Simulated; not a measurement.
## V_C (site 1) in SiC (P6_3mc), charge 0

Wanted: the geometry of V_C (site 1) at charge 0 in SiC (P6_3mc), and the states that it brings. We take a cell of 108 host atoms with 1 C taken out.

Calculated with an electronic-structure code; plane-wave PAW DFT, r2SCAN and HSE06; relaxation and single points of a defect supercell.

This is a report of a sequence of runs, with most program output left out.

In doubt: a hybrid run on one k-point (steps 3, 4), which bears on gaps, levels and energies.

### 1. Starting point

The cell holds 107 atoms: 54 Si and 53 C. Its edges and angles: a = 9.236 Å, b = 9.236 Å, c = 15.108 Å, α = 90.0°, β = 90.0°, γ = 120.0°. It derives from SiC (space group P6_3mc). Nearest the centre at fractional (0.556, 0.444, 0.542): Si88 at 1.89 Å, Si100 at 1.89 Å, Si53 at 1.89 Å, Si51 at 1.89 Å, C47 at 3.08 Å, C94 at 3.08 Å, C106 at 3.08 Å, C11 at 3.08 Å.

Known beforehand: the electronic dielectric constant, (7.09, 7.09, 7.35), and the static one, (10.43, 10.43, 10.95), computed on the host (DFPT, PBEsol, on the r2SCAN cell), and a cell off the functional's own equilibrium shifts the ionic part.

The cell's shortest repeat is 9.2 Å.

The total moment is held at 2 μB.

### 2. Geometry, r2SCAN

Each atom starts 0.05 Å or so off its site in a random direction: a symmetric start keeps its symmetry, and would miss off-centre moves and Jahn–Teller distortions. Forces are taken at one point at (¼, ¼, ¼). The moment is locked at 2 μB to get this spin state; other moments, where tried, are runs of their own.

Input file q0_M2.relax/input.yaml:

```yaml
crystal:
  lattice:
    - [3.07866498, 0.0, 0.0]
    - [-1.53933249, 2.66620208, 0.0]
    - [0.0, 0.0, 15.1078644]
  atoms:
    - { symbol: Si, position: [0.333333, 0.666667, 0.832985] }
    - { symbol: Si, position: [0.666667, 0.333333, 0.332985] }
    - { symbol: Si, position: [0.666667, 0.333333, 0.666501] }
    - { symbol: Si, position: [0.333333, 0.666667, 0.166501] }
    - { symbol: Si, position: [0.0, 0.0, 0.499722] }
    - { symbol: Si, position: [0.0, 0.0, 0.999722] }
    - { symbol: C, position: [0.0, 0.0, 0.874367] }
    - { symbol: C, position: [0.0, 0.0, 0.374367] }
    - { symbol: C, position: [0.333333, 0.666667, 0.707997] }
    - { symbol: C, position: [0.666667, 0.333333, 0.207997] }
    - { symbol: C, position: [0.666667, 0.333333, 0.541528] }
    - { symbol: C, position: [0.333333, 0.666667, 0.041528] }
  supercell: [3, 3, 1]
  defects: [{ vacancy: 58 }]
basis:
  ecutwfc: 500
  xc_grid: 2
hamiltonian:
  xc: r2scan
  pseudopotentials: { kind: paw, paw: { folder: soft_1 } }
kpoints:
  mp_grid: { grid: [1, 1, 1], shift: [0.25, 0.25, 0.25] }
magnetization:
  spin_polarized: true
  initial_magnetization: 2
  spin_locking: { lock_magnetization: hard }
scf:
  occupations: { method: fixed }
  max_iter: 80
output:
  forces: true
  charged_corrections:
    epsilon: [7.09, 7.09, 7.35]
    static_epsilon: [10.43, 10.43, 10.95]
    defect_position: [0.555556, 0.444444, 0.541529]
relax:
  f_tol: 0.02
  max_steps: 60
  random_displacement: { amplitude: 0.05, seed: 7304 }
checkpoint:
  write: "../q0_M2.relax.run"
  compress: false
  write_wavefunctions: true
  write_every: 100000
```

Run with:

```console
dft run input.yaml --threads 8 --pin off --max-ram 18841MiB --backend cpu --events-out ev --progress --plain --runs-dir out
```

Run time: 4.1 min. Hardware: 8 threads of Arm Neoverse V2, shared host; peak memory 5.3 GiB.

Relaxation path:

```
step  energy less that of the first step (eV)  largest force component (eV/Å)
   1                                   0.0000                          2.1886
   2                                  -2.6843                          1.2726
   3                                  -3.4183                          0.2393
   4                                  -3.3395                          0.8077
   5                                  -3.4561                          0.0348
   6                                  -3.4569                          0.0216
   7                                  -3.4570                          0.0105
```

Relaxation step 4 was tried and not accepted.

The atoms that moved most (Å, from the sites as typed, ahead of the random displacement, the mean shift of all atoms taken out):

```
 atom      dx      dy      dz  length
 Si51  -0.080   0.053  -0.046   0.106
Si100   0.060  -0.031   0.064   0.093
 Si53   0.042  -0.041   0.056   0.081
 Si88  -0.030   0.024  -0.068   0.078
  C57  -0.043   0.025   0.024   0.056
  C91   0.017  -0.010  -0.044   0.048
  C45  -0.013   0.026  -0.033   0.043
 C103   0.006  -0.021   0.034   0.040
```

The largest force component ends at 0.0105 eV/Å, within the tolerance of 0.02 eV/Å. The energy fell by 3.46 eV, counted from the randomly displaced start.

The atoms nearest to the centre after the run:

```
 atom  distance (Å)
Si100         1.834
 Si51         1.841
 Si53         1.854
 Si88         1.881
  C45         3.038
  C92         3.043
 C103         3.049
  C70         3.054
  C56         3.057
  C23         3.060
  C47         3.065
  C94         3.068
 C106         3.107
  C11         3.113
```

### 3. Geometry, HSE06

A change of functional changes the forces, most of all where a carrier localises, so the structure is relaxed again under HSE06.

Input file q0_M2.hrelax/input.yaml:

```yaml
crystal:
  checkpoint: "../q0_M2.relax.run"
  host: checkpoint
basis:
  ecutwfc: 420
  xc_grid: 2
hamiltonian:
  xc: hse06
  pseudopotentials: { kind: paw, paw: { folder: soft_1 } }
kpoints:
  mp_grid: { grid: [1, 1, 1], shift: [0.25, 0.25, 0.25] }
magnetization:
  spin_polarized: true
  initial_magnetization: 2
  spin_locking: { lock_magnetization: hard }
scf:
  occupations: { method: fixed }
  max_iter: 80
output:
  forces: true
  charged_corrections:
    epsilon: [7.09, 7.09, 7.35]
    static_epsilon: [10.43, 10.43, 10.95]
    defect_position: [0.555556, 0.444444, 0.541529]
relax:
  f_tol: 0.03
  max_steps: 40
  escape_saddle: false
checkpoint:
  write: "../q0_M2.hrelax.run"
  compress: false
  write_wavefunctions: true
  write_every: 100000
```

Elapsed: 14 min, on 8 threads; peak memory 5.8 GiB; 1.8 h of CPU time.

Step by step:

```
step  energy less that of the first step (eV)  largest force component (eV/Å)
   1                                   0.0000                          0.0702
   2                                  -0.0011                          0.0285
```

The largest force component ends at 0.0285 eV/Å, within the tolerance of 0.03 eV/Å. The energy fell by 0.00 eV.

The atoms nearest to the centre after the run:

```
 atom  distance (Å)
Si100         1.836
 Si51         1.841
 Si53         1.857
 Si88         1.886
  C45         3.034
  C92         3.041
 C103         3.045
  C70         3.054
  C56         3.054
  C23         3.060
  C47         3.065
  C94         3.069
 C106         3.108
```

### 4. Single point on the relaxed structure

This run also reports how far each state near the gap is spread, and the spin density at the nuclei.

Input file q0_M2.hybq/input.yaml:

```yaml
crystal:
  checkpoint: "../q0_M2.hrelax.run"
  host: checkpoint
basis:
  ecutwfc: 420
  xc_grid: 2
hamiltonian:
  xc: hse06
  pseudopotentials: { kind: paw, paw: { folder: soft_1 } }
kpoints:
  mp_grid: { grid: [1, 1, 1], shift: [0.25, 0.25, 0.25] }
magnetization:
  spin_polarized: true
  initial_magnetization: 2
  spin_locking: { lock_magnetization: hard }
scf:
  occupations: { method: fixed }
  max_iter: 80
output:
  forces: true
  charged_corrections:
    epsilon: [7.09, 7.09, 7.35]
    static_epsilon: [10.43, 10.43, 10.95]
    defect_position: [0.555556, 0.444444, 0.541529]
  eigenvalues: true
  eigenstates: { localisation: true }
  populations: true
  efg: {}
  write_density: true
  write_potential: true
  volumetric_format: npy
checkpoint:
  read: "../q0_M2.hrelax.run"
  write: "../q0_M2.hybq.run"
  compress: false
  write_wavefunctions: false
  write_every: 100000
```

The job ended after 5.9 min (8 threads; peak memory 5.6 GiB).

States next to the filling edge at the first k-point, on the run's own zero (eigenstates.tsv). The participation number counts the atoms that a state is spread over, of 107; bands count from 0.

```
spin  band  energy (eV)  occupation  participation  largest share on  share
down   207        8.038        1.00           69.2               C66   0.03
down   208        8.132        1.00           63.9             Si100   0.03
down   209        8.235        1.00           76.6               C55   0.03
down   210        8.289        1.00           74.3               C24   0.03
down   211        8.341        1.00           73.8               C78   0.03
down   212        8.472        1.00           78.0               C10   0.02
down   213       11.594        0.00           13.0              Si53   0.17
down   214       11.859        0.00           15.6              Si51   0.17
down   215       12.031        0.00           23.7              Si88   0.11
down   216       12.341        0.00           83.8              Si88   0.03
down   217       12.401        0.00           88.5              Si51   0.02
  up   209        8.209        1.00           76.2                C8   0.02
  up   210        8.265        1.00           71.0               C24   0.03
  up   211        8.317        1.00           70.5               C71   0.03
  up   212        8.452        1.00           76.8               C10   0.02
  up   213       10.129        1.00           10.4              Si53   0.20
  up   214       10.476        1.00           11.3              Si88   0.21
  up   215       11.757        0.00           18.4              Si51   0.12
  up   216       12.275        0.00           93.2              Si88   0.02
  up   217       12.342        0.00           95.6              Si51   0.02
  up   218       12.531        0.00           92.6              Si51   0.02
  up   219       12.659        0.00           83.1             Si100   0.03
```

Under HSE06 at one point at (¼, ¼, ¼), the highest filled state is spin up, spread over 11 of 107 atoms, and the lowest empty one, 1.12 eV above it, is spin down, spread over 13 of 107 atoms.

Valence electrons by atom (Löwdin), nearest atoms first, with the excess over far atoms of the same element, which can also hold differences between inequivalent host sites (the log counts sites from 0):

```
 atom  distance from the centre (Å)  electrons  excess
Si100                          1.84      3.265   0.297
 Si51                          1.84      3.255   0.286
 Si53                          1.86      3.270   0.302
 Si88                          1.89      3.286   0.318
  C45                          3.03      4.923  -0.029
  C92                          3.04      4.925  -0.027
 C103                          3.04      4.930  -0.022
  C70                          3.05      4.928  -0.024
```

The largest moments in the atoms' spheres: Si53 0.07, Si88 0.07, Si100 0.07, Si51 0.06, C57 0.03, C23 0.03 μB.

Contact couplings A = (2/3) μ0 ge μB gN μN ρs / (2S h), for each element's most abundant magnetic isotope:

```
 atom  isotope  distance from the centre (Å)  contact spin density (e/Å³)  A (MHz)
 Si53     29Si                          1.86                         2.75   -181.1
 Si88     29Si                          1.89                         2.52   -166.2
Si100     29Si                          1.84                         2.49   -163.8
 Si51     29Si                          1.84                         1.80   -118.4
  Si5     29Si                          4.74                        0.748    -49.3
 C106      13C                          3.11                        0.369     30.7
  C11      13C                          3.11                        0.361     30.0
 Si17     29Si                          4.74                        0.310    -20.4
 Si76     29Si                          4.74                        0.291    -19.1
  C23      13C                          3.06                        0.207     17.3
```

Spin density in the ac plane at fractional y = 0.444, through the centre, with atoms of Si and C within 0.45 Å of it.

Values in units of 1e-2 e/Å³, 13 rows by 16 columns, each cell a mean:
```
0.0 0.0 0.0 0.0 0.0 0.0 0.0 0.0 0.0 0.0 0.0 0.0 0.0 0.0 0.0 0.0
0.0 0.0 0.0 0.0 0.0 0.0 0.0 0.0 0.0 0.0 0.0 0.0 0.0 0.0 0.0 0.0
0.0 0.0 0.0 0.0 0.1 0.1 0.0 0.1 0.2 0.1 0.0 0.0 0.1 0.1 0.0 0.0
0.0 0.0 0.0 0.0 0.0 0.0 0.3 0.8 1.0 0.6 0.4 0.2 0.0 0.1 0.0 0.0
0.0 0.0 0.0 0.1 0.0 0.1 0.8 3.4 4.8 2.3 0.3 0.0 0.1 0.0 0.0 0.0
0.7 0.6 0.9 1.1 1.8 0.3 3.0 5.7 4.3 1.4 1.1 1.2 0.2 1.4 1.0 1.1
0.8 0.9 0.9 0.6 1.1 0.1 1.0 1.5 0.6 3.4 9.0 7.0 0.9 0.8 0.6 0.6
0.0 0.1 0.0 0.0 0.0 0.1 0.1 0.0 0.2 0.7 1.0 0.6 0.0 0.0 0.0 0.0
0.0 0.0 0.0 0.0 0.0 0.0 0.0 0.1 0.0 0.1 0.4 0.1 0.0 0.0 0.0 0.0
0.0 0.0 0.1 0.1 0.0 0.0 0.0 0.0 0.0 0.0 0.0 0.0 0.0 0.1 0.2 0.1
0.0 0.0 0.0 0.1 0.0 0.0 0.0 0.0 0.0 0.0 0.0 0.0 0.0 0.1 0.2 0.1
0.0 0.0 0.0 0.0 0.0 0.0 0.0 0.0 0.0 0.0 0.0 0.0 0.0 0.0 0.0 0.0
0.0 0.0 0.0 0.0 0.0 0.0 0.0 0.0 0.0 0.0 0.0 0.0 0.0 0.0 0.0 0.0
```
Columns run along a (9.2 Å), rows up along c (15.1 Å). Atoms in or near the plane, at fractional coordinates: Si at (0.22, 0.33), Si at (0.22, 0.67), C at (0.22, 0.21), C at (0.22, 0.54), Si at (0.56, 0.33), Si at (0.55, 0.66), C at (0.56, 0.21), Si at (0.89, 0.33), Si at (0.89, 0.67), C at (0.89, 0.21), C at (0.89, 0.54).

Electrostatic potential energy in the ac plane at fractional y = 0.444, through the centre, with atoms of Si and C within 0.45 Å of it. With pseudopotentials it is smooth inside the atoms' cores, unlike the true potential.

Ten even steps from '0' (-27 eV) to '9' (13 eV), each cell a mean:
```
87789999877889999877899998
99999999999999999999999999
88899999988899999988999999
76789999876789999866899998
87789999877889999877899998
99999999999999999999999999
99987446899986568999975468
89861331689831313898722414
89972222699841214899831215
99997557999987678999986568
98984002898999999999960017
76786214877789999867862137
87789999987889999877899999
99999999999999999999999999
99987446899986457899985468
89861341589841422789831413
89972222699851213799841214
99998657999987568999986578
98984003898972005898960017
76785215776774126766762137
87789999877789999877899999
99999999999999999999999999
88899999988899999988999999
76789999876789999866799998
```
Columns run along a (9.2 Å; values clipped at the 3rd and 97th percentile), rows up along c (15.1 Å). Atoms in or near the plane, at fractional coordinates: Si at (0.22, 0.33), Si at (0.22, 0.67), C at (0.22, 0.21), C at (0.22, 0.54), Si at (0.56, 0.33), Si at (0.55, 0.66), C at (0.56, 0.21), Si at (0.89, 0.33), Si at (0.89, 0.67), C at (0.89, 0.21), C at (0.89, 0.54).

Valence density in the ac plane at fractional y = 0.444, through the centre, with atoms of Si and C within 0.45 Å of it. It is the smooth field of the valence electrons, not physical close to the nuclei.

Values in e/Å³, 13 rows by 16 columns, each cell a mean:
```
0.3 0.3 0.1 0.1 0.1 0.2 0.3 0.2 0.1 0.1 0.2 0.3 0.2 0.1 0.1 0.1
0.6 0.6 0.2 0.1 0.1 0.4 0.7 0.4 0.1 0.1 0.3 0.6 0.5 0.2 0.1 0.2
0.3 0.3 0.2 0.1 0.1 0.3 0.4 0.2 0.1 0.1 0.2 0.4 0.3 0.1 0.1 0.2
0.4 0.4 0.3 0.2 0.3 0.4 0.4 0.3 0.2 0.2 0.3 0.4 0.4 0.3 0.2 0.3
0.3 0.3 0.3 0.3 0.3 0.3 0.3 0.3 0.2 0.2 0.3 0.3 0.3 0.3 0.3 0.4
0.2 0.2 0.7 1.4 1.1 0.4 0.2 0.2 0.2 0.2 0.2 0.1 0.3 1.0 1.4 0.8
0.3 0.3 0.5 0.8 0.7 0.4 0.2 0.2 0.1 0.2 0.3 0.3 0.4 0.7 0.9 0.6
0.3 0.3 0.2 0.2 0.2 0.3 0.3 0.2 0.2 0.2 0.2 0.3 0.3 0.2 0.2 0.2
0.4 0.4 0.4 0.2 0.3 0.4 0.4 0.4 0.3 0.2 0.4 0.4 0.4 0.3 0.2 0.4
0.2 0.2 0.5 1.0 0.8 0.3 0.1 0.3 0.9 0.9 0.4 0.1 0.2 0.7 1.0 0.6
0.4 0.3 0.8 1.3 1.1 0.5 0.3 0.6 1.2 1.3 0.7 0.3 0.4 1.0 1.3 0.9
0.2 0.3 0.2 0.1 0.1 0.2 0.3 0.2 0.1 0.1 0.2 0.3 0.2 0.2 0.1 0.2
0.6 0.6 0.3 0.1 0.1 0.5 0.7 0.4 0.1 0.1 0.3 0.7 0.5 0.2 0.1 0.2
```
Columns run along a (9.2 Å), rows up along c (15.1 Å). Atoms in or near the plane, at fractional coordinates: Si at (0.22, 0.33), Si at (0.22, 0.67), C at (0.22, 0.21), C at (0.22, 0.54), Si at (0.56, 0.33), Si at (0.55, 0.66), C at (0.56, 0.21), Si at (0.89, 0.33), Si at (0.89, 0.67), C at (0.89, 0.21), C at (0.89, 0.54).

### 5. What came out

| Property | Result |
| --- | --- |
| charge | 0 |
| total moment | 2.00 μB, locked in the input |
| energy over the lowest state of this charge, uncorrected | 0.36 eV |
| energy gained in the first finished relaxation of this state as set up | 3.46 eV, from the randomly displaced start |
| largest displacement from the ideal sites (HSE06) | 0.11 Å, counted against the far atoms |
| atoms nearest to the centre (HSE06) | Si 1.84, Si 1.84, Si 1.86, Si 1.89, C 3.03, C 3.04, C 3.04, C 3.05, C 3.05, C 3.06, C 3.07, C 3.07 Å |
| highest filled state at the first k-point | spin up, spread over 11 of 107 atoms |
| lowest empty state at the first k-point | 1.12 eV above it, spin down, spread over 13 of 107 atoms |
| largest moment in an atom's sphere | 0.07 μB on Si53, 1.9 Å from the centre; 2 others come within a tenth of that |
| largest contact hyperfine coupling | -181 MHz (29Si, Si53) |

What this shows: At charge 0 the cell relaxes by 3.46 eV from its start (a figure that depends in part on that start) in its first finished relaxation; after the last one (HSE06) atoms stand up to 0.11 Å from the ideal sites; at the first k-point the highest filled state is spread over 11 of 107 atoms and the lowest empty one lies 1.12 eV above it. Another run of this charge, with another spin or start, lies 0.36 eV lower under HSE06 at one point at (¼, ¼, ¼), so this is not the ground state. The energy fell by 3.457 eV from the randomly displaced start; against the sites as typed, Si51 ends farthest off, by 0.11 Å, once the mean shift is taken out. Under HSE06, first to last step the energy falls by 0.001 eV; the largest move, 0.006 Å, is that of Si88. What this leaves open: one k-point off the zone centre stands for the whole zone.

[Logs are printed without paths, hosts, clocks, repeated set-up lines and the standing remarks that a program may print on its own settings, such as how far it seeks lower states.]

[Hosts, paths, dates, database ids (printed as entryN), source tags and the programs' standing remarks are cut or masked in the printed files.]

[A defect's name tells the site on which it was built; relaxed atoms can leave that site.]

[For some hosts the program warned that the k-mesh of the response run may be too coarse for force constants and the static dielectric constant; such warnings are not shown here.]
